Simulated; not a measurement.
# Cu2O (Cuprite): what the settings do to the optical spectrum, part 2 of 2

Aim: to see which settings the spectrum of Cu2O (Cuprite) depends on, and what each costs. The cell comes from an older database entry, whose edges can differ from later determinations, mostly by under a per cent.

unnamed code; DFT, PBE, plane-wave PAW, default files, scalar-relativistic, independent-particle optical response without local fields.

So far, electronic dielectric constant ε∞, mean over x, y and z (by symmetry where fewer were run): step 2 (spectrum, PBE, no local fields) 9.57; step 6 (static response with local fields, r2SCAN) 8.22.

The database entry behind the starting cell differs from later determinations by our own check (0.1 to 0.3 % short, probably kX units), so it need not match the best structure at ambient conditions.

## Step 7: Hybrid HSE06

A hybrid functional mixes in exact exchange, which opens the gap towards quasiparticle values at a higher cost.

This step: DFT, HSE06, plane-wave PAW, default files, scalar-relativistic, independent-particle optical response without local fields (unnamed code).

The input, input.yaml:

```yaml
crystal:
  lattice:
    - [4.26, 0.0, 0.0]
    - [0.0, 4.26, 0.0]
    - [0.0, 0.0, 4.26]
  atoms:
    - { symbol: Cu, position: [0.75, 0.25, 0.75] }
    - { symbol: Cu, position: [0.75, 0.75, 0.25] }
    - { symbol: Cu, position: [0.25, 0.75, 0.75] }
    - { symbol: Cu, position: [0.25, 0.25, 0.25] }
    - { symbol: O, position: [0.5, 0.5, 0.5] }
    - { symbol: O, position: [0.0, 0.0, 0.0] }
kpoints:
  mp_grid: { grid: [4, 4, 4] }
scf:
  occupations: { method: fixed }
  n_extra_bands: 20
hamiltonian:
  xc: hse06
  pseudopotentials: { kind: paw }
output:
  optics:
    e_range: [0, 15]
    de: 0.05
    sigma: 0.2
    nscf_kmesh: { grid: [6, 6, 6] }
    bands: scf
```

The run is started by

```
> dft run input.yaml --threads 4 --pin off --max-ram 8192MiB --backend cpu --events-out ev --progress --plain --runs-dir out
```

Numbers of over 12 decimals in the logs are rounded to 6 here.

Output:

```text
scf.n_extra_bands = 20 over 44 filled bands (N_el = 88.0): the run solves 64 bands
Engine: dft, aarch64-unknown-linux-gnu
Pseudopotentials: kind: paw
Pseudopotential: Cu, paw, valence charge 19, recommended cutoff 420 eV (normal), Cu.paw
Pseudopotential: O, paw, valence charge 6, recommended cutoff 420 eV (normal), O.paw
Functional definition: HSE06
  parameter a = 0.25
  parameter omega = 0.11/bohr
  exchange = pbe_x - a*pbe_x_sr(omega) + a*exact_x_sr(omega)
  correlation = pbe_c
davidson cushion auto → on  (no smearing: the cushion is to keep the highest requested band from converging to the state above it; pin scf.eigensolver.cushion to override)
Crystal: 6 atoms, lattice volume = 77.309 Å³
Basis set: ecut = 420 eV, 1503 PW (Γ)
Bands: 64, of which v1, the nominal top of the filled ones, is band 44 counted from 1 (43 counted from 0)
Symmetry: 48 space group operations
Space group: Pn-3m (ITA 224), of the structure as read, at distance tolerance 4.3e-5 Å
k-points: 10 of 64
Non-local potential: Cu, projectors of the file, l = 0: 3, l = 1: 2, l = 2: 3, l = 3: 1
Non-local potential: O, projectors of the file, l = 0: 2, l = 1: 2, l = 2: 1
PAW form: soft (Blöchl's): semilocal exchange-correlation on the pseudo side does not see the compensation charge
PAW frozen core: Cu, regenerated for the run's functional, and the local potential with it (the file was generated under x = pbe(κ = 0.804, μ = 0.219515), c = pbe(β = 0.066725))
PAW frozen core: O, regenerated for the run's functional, and the local potential with it (the file was generated under x = pbe(κ = 0.804, μ = 0.219515), c = pbe(β = 0.066725))
PAW one-centre angular grid: Cu, 590 points (default); XC on 64 Gauss nodes
PAW one-centre angular grid: O, 110 points (default); XC on 96 Gauss nodes
Initial density: superposition of atomic densities (neutral atoms: chi_scale 0, normalization atom), corrected by the library's trained network
Initial wavefunctions: pseudopotential atomic-orbital guess
Functional: x = pbe(κ = 0.804, μ = 0.219515), c = pbe(β = 0.066725), warm-up for x = pbe(κ = 0.804, μ = 0.219515) + 0.25 (exact − pbe) at short range (hse, ω = 0.207870 Å⁻¹), c = pbe(β = 0.066725); HSE06 as pw.x's `hse` composes it (authors' and Libxc's form: `xc: wpbeh`)
SCF iter   1: F=—  HF=-27632.966912 eV  |F-HF|=—  |Δ(HF+E_count)|=         —  Δρ=1.89e-3  dr2=1.35e-3  ethr=1.77e-3  ⟨swp⟩=8.6  Hψ=3121  notcnv=0
preconditioner: auto → none  [insulator: Δε(μ)=0.535 eV  Ē_g=15.133 eV  n_scr=26 (ndim 8)  ℏωp=31.6 eV  f_vac=0.023]
SCF iter   2: F=—  HF=-27632.968197 eV  |F-HF|=—  |Δ(HF+E_count)|=   1.29e-3  Δρ=2.00e-3  dr2=1.79e-3  ethr=1.54e-6  ⟨swp⟩=4.1  Hψ=2195  notcnv=0
SCF iter   3: F=—  HF=-27632.967899 eV  |F-HF|=—  |Δ(HF+E_count)|=   2.98e-4  Δρ=7.35e-4  dr2=1.88e-4  ethr=1.54e-6  ⟨swp⟩=3.0  Hψ=1623  notcnv=0
[...]
hybrid outer 1: dexx = +6.379e-2 eV, tail = 3.11e-4 eV
Exchange kernel: α = 0.2500, screened, ω = 0.2079 Å⁻¹, Wigner–Seitz truncation, v(0) = 1039.5680 eV·Å³, q-mesh 4×4×4, nearest image of the exchange supercell L = 17.04 Å, pair-density grid 24×24×24, without the augmentation charges, whose exchange is taken in its separable form by FFT convolution over the k-point mesh (sized by the pseudopotential files, 30×30×30 at the most), smooth part of the exact exchange by density-matrix convolution
Frozen-core exchange: fock
[...]
preconditioner: auto → none  [insulator: Δε(μ)=2.004 eV  Ē_g=17.632 eV  n_scr=26 (ndim 8)  ℏωp=31.6 eV  f_vac=0.028]
[...]
SCF iter   4: F=—  HF=-27629.011459 eV  |F-HF|=—  |Δ(HF+E_count)|=   7.97e-9  Δρ=3.60e-6  dr2=9.49e-9  ethr=3.45e-11  ⟨swp⟩=3.0  Hψ=1500  notcnv=0
SCF iter   5: F=—  HF=-27629.011459 eV  |F-HF|=—  |Δ(HF+E_count)|=   1.36e-9  Δρ=2.77e-7  dr2=3.69e-9  ethr=6.59e-12  ⟨swp⟩=2.7  Hψ=1419  notcnv=0
SCF iter   6: F=—  HF=-27629.011459 eV  |F-HF|=—  |Δ(HF+E_count)|=   2.21e-8  Δρ=2.86e-6  dr2=3.57e-9  ethr=4.45e-12 (applied; sched 1.00e-12)  ⟨swp⟩=4.6  Hψ=1768  notcnv=0
SCF iter   7: F=-27629.011459 eV  HF=-27629.011459 eV  |F-HF|=1.09e-11  |Δ(HF+E_count)|=  8.33e-10  Δρ=1.05e-7  dr2=1.50e-10  ethr=3.57e-12 (applied; sched 1.00e-12)  ⟨swp⟩=3.0  Hψ=1469  notcnv=0
SCF 3 stopped early in 7 iterations: F = -27629.011459 eV  dr2 = 1.50e-10
  greatest PAW one-centre occupation: 1.000 electrons in one spin orbital (limit 2), on the Cu atom at site 1 (counted from 0), in its partial waves of l = 1
hybrid outer 2: dexx = +2.739e-6 eV, tail = 1.86e-7 eV, Δε = 7.50e-3 eV (about 2.74e-4 eV left of the loop's levels)
Exchange kernel: α = 0.2500, screened, ω = 0.2079 Å⁻¹, Wigner–Seitz truncation, v(0) = 1039.5680 eV·Å³, q-mesh 4×4×4, nearest image of the exchange supercell L = 17.04 Å, pair-density grid 24×24×24, without the augmentation charges, whose exchange is taken in its separable form by FFT convolution over the k-point mesh (sized by the pseudopotential files, 30×30×30 at the most), smooth part of the exact exchange by density-matrix convolution
Frozen-core exchange: fock
SCF iter   1: F=—  HF=-27629.011459 eV  |F-HF|=—  |Δ(HF+E_count)|=         —  Δρ=4.70e-6  dr2=1.47e-8  ethr=1.06e-9  ⟨swp⟩=3.0  Hψ=1434  notcnv=0
preconditioner: auto → none  [insulator: Δε(μ)=2.005 eV  Ē_g=17.633 eV  n_scr=26 (ndim 8)  ℏωp=31.6 eV  f_vac=0.028]
iter 2 solved again at ethr=1.00e-12 eV; its pass at ethr=1.26e-11 eV (dr2=8.69e-11 eV) is discarded
SCF iter   2: F=—  HF=-27629.011459 eV  |F-HF|=—  |Δ(HF+E_count)|=   1.95e-9  Δρ=6.13e-7  dr2=4.75e-10  ethr=3.36e-12 (applied; sched 1.00e-12)  ⟨swp⟩=2.0  Hψ=3150  notcnv=0
SCF iter   3: F=—  HF=-27629.011459 eV  |F-HF|=—  |Δ(HF+E_count)|=   2.26e-9  Δρ=4.31e-7  dr2=8.46e-11  ethr=3.55e-12 (applied; sched 1.00e-12)  ⟨swp⟩=3.9  Hψ=1468  notcnv=0
SCF iter   4: F=—  HF=-27629.011459 eV  |F-HF|=—  |Δ(HF+E_count)|=  1.82e-11  Δρ=8.65e-8  dr2=1.20e-11  ethr=3.36e-12 (applied; sched 1.00e-12)  ⟨swp⟩=2.0  Hψ=1410  notcnv=0
SCF iter   5: F=-27629.011459 eV  HF=-27629.011459 eV  |F-HF|=1.09e-11  |Δ(HF+E_count)|=  5.09e-11  Δρ=7.05e-8  dr2=2.67e-12  ethr=3.43e-12 (applied; sched 1.00e-12)  ⟨swp⟩=3.1  Hψ=1428  notcnv=0
SCF 4 converged in 5 iterations: F = -27629.011459 eV  dr2 = 2.67e-12
hybrid outer 3: dexx = +3.033e-9 eV, tail = 6.08e-11 eV, Δε = 1.80e-4 eV (about 6.09e-6 eV left of the loop's levels)
NSCF: frozen V_eff on 20 k-points
```

Elapsed: 42 min, on 4 threads of Arm Neoverse N1, shared host; peak memory 1.5 GiB.

The column dr2 measures how far the density is from self-consistency, as an energy; F and HF (Harris–Foulkes) agree once it is small.

The run was cut off at the time limit after its SCF cycle had converged; no result of it is taken.

## Step 8: The ladder

Missteps, static runs and runs along another axis are left out of this table.

Times are for 4 threads of Arm Neoverse N1, shared host. Results by setting:

```csv
no.,run,least direct gap on the mesh (eV),"electronic dielectric constant ε∞, mean over x, y and z (by symmetry where fewer were run)","absorption onset, first axis (α over 10⁴ cm⁻¹, or the direct gap if that lies higher) (eV)","main peak of Im epsilon, first axis (eV)",time,memory (GiB)
1,spectrum,0.5340,9.567,1.192,3.012,49 s,1.1
2,functional r2SCAN,0.7710,8.328,1.457,3.271,67 s,1.3
3,functional LDA,0.5375,9.598,1.184,3.022,49 s,1.1
4,functional PBEsol,0.4982,9.869,1.125,2.977,49 s,1.1
```

## Step 9: Results

```json
{
  "electronic dielectric constant ε∞, mean over x, y and z (by symmetry where fewer were run) (independent particles)": "9.57",
  "absorption onset, first axis (α over 10⁴ cm⁻¹, or the direct gap if that lies higher)": "1.19 eV",
  "main peak of Im epsilon, first axis": "3.01 eV",
  "photocurrent from vertical transitions in a film 500 nm thick on a perfect mirror (two passes), AM1.5G, no front reflection, all carriers collected": "41.2 mA/cm²",
  "electronic dielectric constant ε∞, mean over x, y and z (by symmetry where fewer were run) (static response with local fields, r2SCAN)": "8.22"
}
```

ε∞ moves most in “functional r2SCAN” (-13 %) and “functional PBEsol” (+3 %). It changes by under 1 % in “functional LDA”. The absorption coefficient passes 10⁴ cm⁻¹ only at 1.19 eV, 0.66 eV above the least direct gap: the lowest transitions are weak or forbidden for this polarisation, or few states take part. Across the runs of step 8 the least direct gap on the mesh runs from 0.498 eV (functional PBEsol) to 0.771 eV (functional r2SCAN). In the base spectrum excitons and phonon-assisted transitions are missing, and so are local fields; PBE gaps are as a rule too small, which pulls the onset down and ε∞ up. In the base run ε includes the program's bounded estimate of what the bands above those summed add. Besides steps told in other documents, this task had 1 step that ran out of time; those not told in a step above aren't shown.

[Logs are printed without paths, hosts, clocks, repeated set-up lines and the standing remarks that a program may print on its own settings, such as how far it seeks lower states.]

[Hosts, paths, dates, database ids (printed as entryN), source tags and the programs' standing remarks are cut or masked in the printed files.]
